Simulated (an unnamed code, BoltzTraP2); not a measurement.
**How the level of theory moves the band edges of SiC (Moissanite 3C)**

Aim: how much do the gap and the masses of SiC (Moissanite 3C) depend on the level of theory, and what does each level cost?

Calculated with the unnamed code; DFT PBE, scalar-relativistic, plane waves, PAW, in the first sound run; inputs show where later runs differ.

## Step 1: The structure

Symmetry: F-43m, No. 216, cubic system. The conventional cell has a = 4.358 Å, b = 4.358 Å, c = 4.358 Å, α = 90.00°, β = 90.00°, γ = 90.00°. Nearest to Si lie 4 C at 1.89 Å. Nearest to C lie 4 Si at 1.89 Å. Farther neighbours are not listed.

## Step 2: The cell as tabulated

The cell keeps its given size, so that the results do not carry the functional's error in volume. Symmetry or small forces leave the ions in place.

Contents of input.yaml:

```yaml
crystal:
  lattice:
    - [0.0, 2.179, 2.179]
    - [2.179, 0.0, 2.179]
    - [2.179, 2.179, 0.0]
  atoms:
    - { symbol: Si, position: [0.0, 0.0, 0.0] }
    - { symbol: C, position: [0.75, 0.75, 0.75] }
kpoints:
  mp_grid: { grid: [10, 10, 10] }
hamiltonian:
  xc: pbe
scf:
  occupations: { method: gaussian, width: 0.02 }
output:
  forces: true
  stress: true
  eigenvalues: true
  populations: true
  write_density: true
  write_potential: true
  elf: true
  volumetric_format: npy
```

The run is started by

```sh
$ dft run input.yaml --threads 4 --pin off --max-ram 9216MiB --backend cpu --events-out ev --progress --plain --runs-dir out
```

Numbers of over 12 decimals in the logs are rounded to 6 here.

Output:

```text
Engine: dft, x86_64-unknown-linux-gnu
Pseudopotentials: kind: paw
Pseudopotential: Si, paw, valence charge 4, recommended cutoff 420 eV (normal), Si.paw
Pseudopotential: C, paw, valence charge 4, recommended cutoff 420 eV (normal), C.paw
Functional definition: PBE
  parameter kappa = 0.804
  parameter beta = 0.066725
  exchange = pbe_x(kappa = kappa, mu = beta*pi^2/3)
[...]
k-point 1: bands = ["-5.7288", "8.4712", "9.3460", "9.3460", "15.9607", "17.0320", "17.0320", "17.0581"]
  k-point 2: bands = ["-5.1514", "6.3515", "9.0392", "9.0392", "15.6774", "17.3902", "17.3902", "18.2526"]
  k-point 46: bands = ["-0.6988", "2.3441", "4.6856", "4.9084", "14.1642", "17.5362", "19.5053", "20.6798"]
--- Löwdin populations: 2 sites ---
  site symbol       q [e]
     0     Si      2.9459
     1      C      4.9773
  spilling = 0.009598 (of n_electrons = 8.000000)
[key lines of the parts left out:]
SCF converged after 6 iterations
Free energy (F): -887.156988 eV
Fermi energy:    10.159343 eV
P = ⅓ Tr σ = 3.2702 GPa (32.702 kbar)
```

Elapsed: 0.27 s, on 4 threads of Intel Xeon 6975P-C (Granite Rapids), shared host; peak memory 0.35 GiB.

This step gave:

```
free energy                         : -887.1570 eV
pressure                            : 3.270 GPa
energy per atom                     : -443.5785 eV
volume per atom                     : 10.35 Å³
VBM k                               : 0, 0, 0
CBM k                               : 0, -0.5, -0.5
gap on the ground-state mesh        : 1.359 eV
direct gap on the ground-state mesh : 4.546 eV
```

At this level the gap is 1.36 eV on the k-mesh of the self-consistent run, which can miss the band edges.

## Step 3: Effective masses

The curvature is taken from levels at small steps around each extremum, in 13 directions and at two step lengths.

input.yaml, the sections that differ from step 2:

```yaml
scf:
  occupations: { method: gaussian, width: 0.01 }
  n_extra_bands: 8
output:
  eigenvalues: true
  eigenstates:
    kpoints:
      - [0.0, -0.5, -0.5]
      - [0.0, -0.497225611, -0.497225611]
      - [0.002774389, -0.5, -0.497225611]
      - [0.002774389, -0.497225611, -0.5]
      - [0.001961789, -0.498038211, -0.496076421]
      - [-0.001961789, -0.498038211, -0.5]
      - [0.001961789, -0.496076421, -0.498038211]
      - [-0.001961789, -0.5, -0.498038211]
      [... 98 more points cut here ...]
checkpoint:
  read: start.run
  write: ck
  compress: false
  write_wavefunctions: false
  write_every: 100000
# crystal, kpoints, hamiltonian: as in step 2
```

Output:

```text
Warning: checkpoint.read: basis.xc_grid differs: saved 2, current 1 (points along each axis for each point of the dense box; where the key is left out runs that use forces, runs that use the stress, dielectric runs by a finite field, finite-displacement phonons, runs of phonons.displacement_patterns under a GGA or a meta-GGA, phonons by method: dfpt, dielectric runs by the response, runs on support functions, runs on [...]
[...]
Fermi energy:    10.159334 eV
[...]
--- Band table (eV; the first three rows and the last of 47) ---
  k-point 0: bands = [-5.9243, 9.4796, 9.4796, 9.4796, 15.6933, 16.7893, 16.7893, 16.7893, ... 4 higher]
  k-point 1: bands = [-5.7289, 8.4712, 9.3460, 9.3460, 15.9607, 17.0320, 17.0320, 17.0581, ... 4 higher]
  k-point 2: bands = [-5.1514, 6.3515, 9.0392, 9.0392, 15.6774, 17.3902, 17.3902, 18.2526, ... 4 higher]
  k-point 46: bands = [-0.6988, 2.3441, 4.6856, 4.9084, 14.1642, 17.5362, 19.5053, 20.6798, ... 4 higher]
[key lines of the parts left out:]
SCF converged after 2 iterations
Free energy (F): -887.156991 eV
```

Elapsed: 0.44 s, on 4 threads; peak memory 0.34 GiB; 1.4 s of CPU time.

Numbers from this step:

```yaml
gap: 1.359 eV
least_direct_gap_at_the_extrema: 4.546 eV
```

Principal masses from central differences at 0.008 and 0.03 1/Å; none where several bands meet, where no mass tensor could be fitted or where the gap at the point is too small for a parabola. Band extrema:

```tsv
band	point	k1	k2	k3	valleys in the zone	degeneracy	E - E_VBM (eV)	direct gap there (eV)	m1 (m_e)	m2 (m_e)	m3 (m_e)	DOS mass of one valley (m_e)	conductivity mass (m_e)	non-parabolicity (1/eV)
conduction	X	0	-0.5	-0.5	3	1	1.359	4.546	0.218	0.218	0.631	0.311	0.279	-
valence	Γ	0	0	0	1	3	0	6.214	-	-	-	-	-	-
```

The refined gap is 1.359 eV, within a few meV of the value on the ground-state mesh. The valence top is threefold here, which spin–orbit coupling would split.

## Step 4: Self-consistent run, LDA

This step: DFT LDA, scalar-relativistic, plane waves, PAW (unnamed code).

input.yaml, the sections that differ from step 3:

```yaml
hamiltonian:
  xc: lda
scf:
  occupations: { method: gaussian, width: 0.01 }
output:
  forces: true
  stress: true
  eigenvalues: true
  populations: true
# crystal, kpoints: as in step 3
# checkpoint: removed
```

Output:

```text
[...]
Crystal: 2 atoms, lattice volume = 20.692 Å³
Basis set: ecut = 420 eV, 411 PW (Γ)
Bands: 8, of which v1, the nominal top of the filled ones, is band 4 counted from 1 (3 counted from 0)
Symmetry: 24 space group operations
[...]
k-points: 47 of 1000 (time reversal used)
[...]
--- Stress (GPa, compression-positive) ---
       -4.424047       0.000000       0.000000
        0.000000      -4.424047       0.000000
       -0.000000       0.000000      -4.424047
  P = ⅓ Tr σ = -4.4240 GPa (-44.240 kbar)
--- Band table (eV; the first three rows and the last of 47) ---
[...]
--- Löwdin populations: 2 sites ---
  site symbol       q [e]
     0     Si      2.9707
     1      C      4.9535
  spilling = 0.009477 (of n_electrons = 8.000000)
[key lines of the parts left out:]
SCF converged after 6 iterations
Free energy (F): -852.194827 eV
Fermi energy:    9.902578 eV
```

Elapsed: 0.27 s, on 4 threads; peak memory 0.34 GiB; 0.73 s of CPU time.

Numbers from this step:

| Quantity | Value |
| --- | --- |
| free energy | -852.1948 eV |
| pressure | -4.424 GPa |
| energy per atom | -426.0974 eV |
| gap on the ground-state mesh | 1.317 eV |
| direct gap on the ground-state mesh | 4.510 eV |

Between step 2 and this run (LDA and smearing width 0.01 eV) the value for the gap on the ground-state mesh moves from 1.36 eV to 1.32 eV.

## Step 5: Curvature at the band edges, LDA

Against step 3, at the same geometry, the functional changes.

input.yaml, the sections that differ from step 4:

```yaml
scf:
  occupations: { method: gaussian, width: 0.01 }
  n_extra_bands: 8
output:
  eigenvalues: true
  eigenstates:
    kpoints:
      - [0.0, -0.5, -0.5]
      - [0.0, -0.497225611, -0.497225611]
      - [0.002774389, -0.5, -0.497225611]
      - [0.002774389, -0.497225611, -0.5]
      - [0.001961789, -0.498038211, -0.496076421]
      - [-0.001961789, -0.498038211, -0.5]
      - [0.001961789, -0.496076421, -0.498038211]
      - [-0.001961789, -0.5, -0.498038211]
      [... 98 more points cut here ...]
checkpoint:
  read: start.run
  write: ck
  compress: false
  write_wavefunctions: false
  write_every: 100000
# crystal, kpoints, hamiltonian: as in step 4
```

Total energies of two functionals don't compare.

Output:

```text
[...]
Crystal: 2 atoms, lattice volume = 20.692 Å³
Basis set: ecut = 420 eV, 411 PW (Γ)
Bands: 12, of which v1, the nominal top of the filled ones, is band 4 counted from 1 (3 counted from 0)
Symmetry: 24 space group operations
[...]
k-points: 47 of 1000 (time reversal used)
[...]
Fermi energy:    9.902580 eV
[...]
--- Band table (eV; the first three rows and the last of 47) ---
  k-point 0: bands = [-6.0747, 9.2440, 9.2440, 9.2440, 15.5111, 16.4432, 16.4432, 16.4432, ... 4 higher]
  k-point 1: bands = [-5.8787, 8.2459, 9.1096, 9.1096, 15.7288, 16.6851, 16.6851, 16.7355, ... 4 higher]
  k-point 2: bands = [-5.2987, 6.1356, 8.8015, 8.8015, 15.3977, 17.0450, 17.0450, 17.9332, ... 4 higher]
  k-point 46: bands = [-0.7549, 2.0945, 4.4221, 4.6509, 13.8663, 17.1709, 19.1833, 20.2908, ... 4 higher]
[key lines of the parts left out:]
SCF converged after 2 iterations
Free energy (F): -852.194827 eV
```

It took 0.44 s on 4 threads; peak memory 0.33 GiB.

Numbers from this step:

- gap: 1.317 eV
- least direct gap at the extrema: 4.51 eV

Principal masses from central differences at 0.008 and 0.03 1/Å; none where several bands meet, where no mass tensor could be fitted or where the gap at the point is too small for a parabola. Band extrema:

```tsv
band	point	k1	k2	k3	valleys in the zone	degeneracy	E - E_VBM (eV)	direct gap there (eV)	m1 (m_e)	m2 (m_e)	m3 (m_e)	DOS mass of one valley (m_e)	conductivity mass (m_e)	non-parabolicity (1/eV)
conduction	X	0	-0.5	-0.5	3	1	1.317	4.51	0.223	0.223	0.658	0.32	0.286	-
valence	Γ	0	0	0	1	3	0	6.267	-	-	-	-	-	-
```

The gap goes from 1.36 eV at the first level to 1.32 eV.

## Step 6: Ground state, PBEsol

The same cell under PBEsol, so that only the level of theory changes.

This step: DFT PBEsol, scalar-relativistic, plane waves, PAW (unnamed code).

input.yaml, the sections that differ from step 5:

```yaml
hamiltonian:
  xc: pbesol
scf:
  occupations: { method: gaussian, width: 0.01 }
output:
  forces: true
  stress: true
  eigenvalues: true
  populations: true
# crystal, kpoints: as in step 5
# checkpoint: removed
```

Output:

```text
[...]
Crystal: 2 atoms, lattice volume = 20.692 Å³
Basis set: ecut = 420 eV, 411 PW (Γ), exchange–correlation on 48×48×48 points (8 copies of the dense FFT grid, shifted against one another)
Bands: 8, of which v1, the nominal top of the filled ones, is band 4 counted from 1 (3 counted from 0)
Symmetry: 24 space group operations
[...]
k-points: 47 of 1000 (time reversal used)
[...]
--- Stress (GPa, compression-positive) ---
       -0.178589      -0.000000      -0.000000
       -0.000000      -0.178589       0.000000
       -0.000000       0.000000      -0.178589
  P = ⅓ Tr σ = -0.1786 GPa (-1.786 kbar)
--- Band table (eV; the first three rows and the last of 47) ---
[...]
--- Löwdin populations: 2 sites ---
  site symbol       q [e]
     0     Si      2.9637
     1      C      4.9597
  spilling = 0.009566 (of n_electrons = 8.000000)
[key lines of the parts left out:]
SCF converged after 6 iterations
Free energy (F): -868.706023 eV
Fermi energy:    10.040162 eV
```

The job ended after 0.3 s (4 threads; peak memory 0.35 GiB; 0.79 s of CPU time).

Numbers from this step:

* free energy: -868.7060 eV
* pressure: -0.1786 GPa
* energy per atom: -434.3530 eV
* gap on the ground-state mesh: 1.244 eV
* direct gap on the ground-state mesh: 4.453 eV

Against step 4 (now PBEsol), the gap on the ground-state mesh goes from 1.32 to 1.24 eV, the pressure goes from -4.42 GPa to -0.179 GPa and the direct gap on the ground-state mesh goes from 4.51 eV to 4.45 eV.

## Step 7: Curvature at the band edges, PBEsol

Against step 5, at the same geometry, the functional changes.

input.yaml, the sections that differ from step 6:

```yaml
scf:
  occupations: { method: gaussian, width: 0.01 }
  n_extra_bands: 8
output:
  eigenvalues: true
  eigenstates:
    kpoints:
      - [0.0, -0.5, -0.5]
      - [0.0, -0.497225611, -0.497225611]
      - [0.002774389, -0.5, -0.497225611]
      - [0.002774389, -0.497225611, -0.5]
      - [0.001961789, -0.498038211, -0.496076421]
      - [-0.001961789, -0.498038211, -0.5]
      - [0.001961789, -0.496076421, -0.498038211]
      - [-0.001961789, -0.5, -0.498038211]
      [... 98 more points cut here ...]
checkpoint:
  read: start.run
  write: ck
  compress: false
  write_wavefunctions: false
  write_every: 100000
# crystal, kpoints, hamiltonian: as in step 6
```

Output:

```text
[...]
Crystal: 2 atoms, lattice volume = 20.692 Å³
Basis set: ecut = 420 eV, 411 PW (Γ)
Bands: 12, of which v1, the nominal top of the filled ones, is band 4 counted from 1 (3 counted from 0)
Symmetry: 24 space group operations
[...]
k-points: 47 of 1000 (time reversal used)
[...]
Fermi energy:    10.040162 eV
[...]
--- Band table (eV; the first three rows and the last of 47) ---
  k-point 0: bands = [-6.0029, 9.4183, 9.4183, 9.4183, 15.5856, 16.6610, 16.6610, 16.6610, ... 4 higher]
  k-point 1: bands = [-5.8067, 8.4036, 9.2835, 9.2835, 15.8430, 16.9050, 16.9050, 16.9360, ... 4 higher]
  k-point 2: bands = [-5.2266, 6.2736, 8.9747, 8.9747, 15.5503, 17.2620, 17.2620, 18.1259, ... 4 higher]
  k-point 46: bands = [-0.7213, 2.2600, 4.5681, 4.7906, 14.0137, 17.3802, 19.3695, 20.5237, ... 4 higher]
[key lines of the parts left out:]
SCF converged after 2 iterations
Free energy (F): -868.706028 eV
```

The job ended after 0.46 s (4 threads; peak memory 0.33 GiB; 1.4 s of CPU time).

This step gave:

```
gap                             : 1.244 eV
least direct gap at the extrema : 4.453 eV
```

Principal masses from central differences at 0.008 and 0.03 1/Å; none where several bands meet, where no mass tensor could be fitted or where the gap at the point is too small for a parabola. Band extrema:

```tsv
band	point	k1	k2	k3	valleys in the zone	degeneracy	E - E_VBM (eV)	direct gap there (eV)	m1 (m_e)	m2 (m_e)	m3 (m_e)	DOS mass of one valley (m_e)	conductivity mass (m_e)	non-parabolicity (1/eV)
conduction	X	0	-0.5	-0.5	3	1	1.244	4.453	0.217	0.217	0.638	0.311	0.278	-
valence	Γ	0	0	0	1	3	0	6.167	-	-	-	-	-	-
```

The gap goes from 1.36 eV at the first level to 1.24 eV.

## Step 8: Self-consistent run, r2SCAN

The same cell under r2SCAN, with the cutoff that its files recommend.

This step: DFT r2SCAN, scalar-relativistic, plane waves, PAW (unnamed code).

input.yaml, the sections that differ from step 7:

```yaml
hamiltonian:
  xc: r2scan
scf:
  occupations: { method: gaussian, width: 0.01 }
output:
  forces: true
  stress: true
  eigenvalues: true
  populations: true
  write_density: true
  write_potential: true
  elf: true
  volumetric_format: npy
# crystal, kpoints: as in step 7
# checkpoint: removed
```

Output:

```text
[...]
Crystal: 2 atoms, lattice volume = 20.692 Å³
Basis set: ecut = 500 eV, 531 PW (Γ), exchange–correlation on 96×96×96 points (64 copies of the dense FFT grid, shifted against one another)
Bands: 8, of which v1, the nominal top of the filled ones, is band 4 counted from 1 (3 counted from 0)
Symmetry: 24 space group operations
[...]
k-points: 47 of 1000 (time reversal used)
[...]
--- Stress (GPa, compression-positive) ---
       -0.260051      -0.000000       0.000000
        0.000000      -0.260051       0.000000
       -0.000000       0.000000      -0.260051
  P = ⅓ Tr σ = -0.2601 GPa (-2.601 kbar)
--- Band table (eV; the first three rows and the last of 47) ---
[...]
--- Löwdin populations: 2 sites ---
  site symbol       q [e]
     0     Si      2.8985
     1      C      5.0198
  spilling = 0.010218 (of n_electrons = 8.000000)
[key lines of the parts left out:]
SCF converged after 7 iterations
Free energy (F): -891.333891 eV
Fermi energy:    10.218369 eV
```

Elapsed: 0.53 s, on 4 threads; peak memory 0.42 GiB.

This step gave:

```yaml
free_energy: -891.3339 eV
pressure: -0.2601 GPa
energy_per_atom: -445.6669 eV
gap_on_the_ground_state_mesh: 1.714 eV
direct_gap_on_the_ground_state_mesh: 5.046 eV
```

Against step 2 (now r2SCAN, cutoff 500 eV and smearing width 0.01 eV), the gap on the ground-state mesh goes from 1.36 to 1.71 eV and the direct gap on the ground-state mesh goes from 4.55 eV to 5.05 eV.

## Step 9: Curvature at the band edges, r2SCAN

The geometry of step 7 again, with the functional and the cutoff changed.

input.yaml, the sections that differ from step 8:

```yaml
scf:
  occupations: { method: gaussian, width: 0.01 }
  n_extra_bands: 8
output:
  eigenvalues: true
  eigenstates:
    kpoints:
      - [0.0, -0.5, -0.5]
      - [0.0, -0.497225611, -0.497225611]
      - [0.002774389, -0.5, -0.497225611]
      - [0.002774389, -0.497225611, -0.5]
      - [0.001961789, -0.498038211, -0.496076421]
      - [-0.001961789, -0.498038211, -0.5]
      - [0.001961789, -0.496076421, -0.498038211]
      - [-0.001961789, -0.5, -0.498038211]
      [... 98 more points cut here ...]
checkpoint:
  read: start.run
  write: ck
  compress: false
  write_wavefunctions: false
  write_every: 100000
# crystal, kpoints, hamiltonian: as in step 8
```

The cutoff isn't typed and follows the default for these files.

Output:

```text
[...]
Crystal: 2 atoms, lattice volume = 20.692 Å³
Basis set: ecut = 500 eV, 531 PW (Γ), exchange–correlation on 96×96×96 points (64 copies of the dense FFT grid, shifted against one another)
Bands: 12, of which v1, the nominal top of the filled ones, is band 4 counted from 1 (3 counted from 0)
Symmetry: 24 space group operations
[...]
k-points: 47 of 1000 (time reversal used)
[...]
Fermi energy:    10.218348 eV
[...]
--- Band table (eV; the first three rows and the last of 47) ---
  k-point 0: bands = [-6.8190, 9.3613, 9.3613, 9.3613, 16.1629, 17.2117, 17.2117, 17.2117, ... 4 higher]
  k-point 1: bands = [-6.6166, 8.3116, 9.2217, 9.2217, 16.4260, 17.4694, 17.4694, 17.5464, ... 4 higher]
  k-point 2: bands = [-6.0193, 6.1021, 8.9004, 8.9004, 16.1244, 17.8464, 17.8464, 18.8847, ... 4 higher]
  k-point 46: bands = [-1.5354, 2.0023, 4.3870, 4.6646, 14.5224, 18.0610, 20.1069, 21.3832, ... 4 higher]
[key lines of the parts left out:]
SCF converged after 2 iterations
Free energy (F): -891.333891 eV
```

Run time: 0.73 s. Hardware: 4 threads; peak memory 0.39 GiB.

This step gave:

* gap: 1.714 eV
* least direct gap at the extrema: 5.046 eV

Principal masses from central differences at 0.008 and 0.03 1/Å; none where several bands meet, where no mass tensor could be fitted or where the gap at the point is too small for a parabola. Band extrema:

```tsv
band	point	k1	k2	k3	valleys in the zone	degeneracy	E - E_VBM (eV)	direct gap there (eV)	m1 (m_e)	m2 (m_e)	m3 (m_e)	DOS mass of one valley (m_e)	conductivity mass (m_e)	non-parabolicity (1/eV)
conduction	X	0	-0.5	-0.5	3	1	1.714	5.046	0.226	0.226	0.641	0.32	0.288	-
valence	Γ	0	0	0	1	3	0	6.802	-	-	-	-	-	-
```

The gap goes from 1.36 eV at the first level to 1.71 eV.

[end of part 1 of 2]

[Launcher and loader lines and one remark on files are left out of these logs.]

[Logs are printed without paths, hosts, clocks, repeated set-up lines and the standing remarks that a program may print on its own settings, such as how far it seeks lower states.]

[Hosts, paths, dates, database ids (printed as entryN), source tags and the programs' standing remarks are cut or masked in the printed files.]
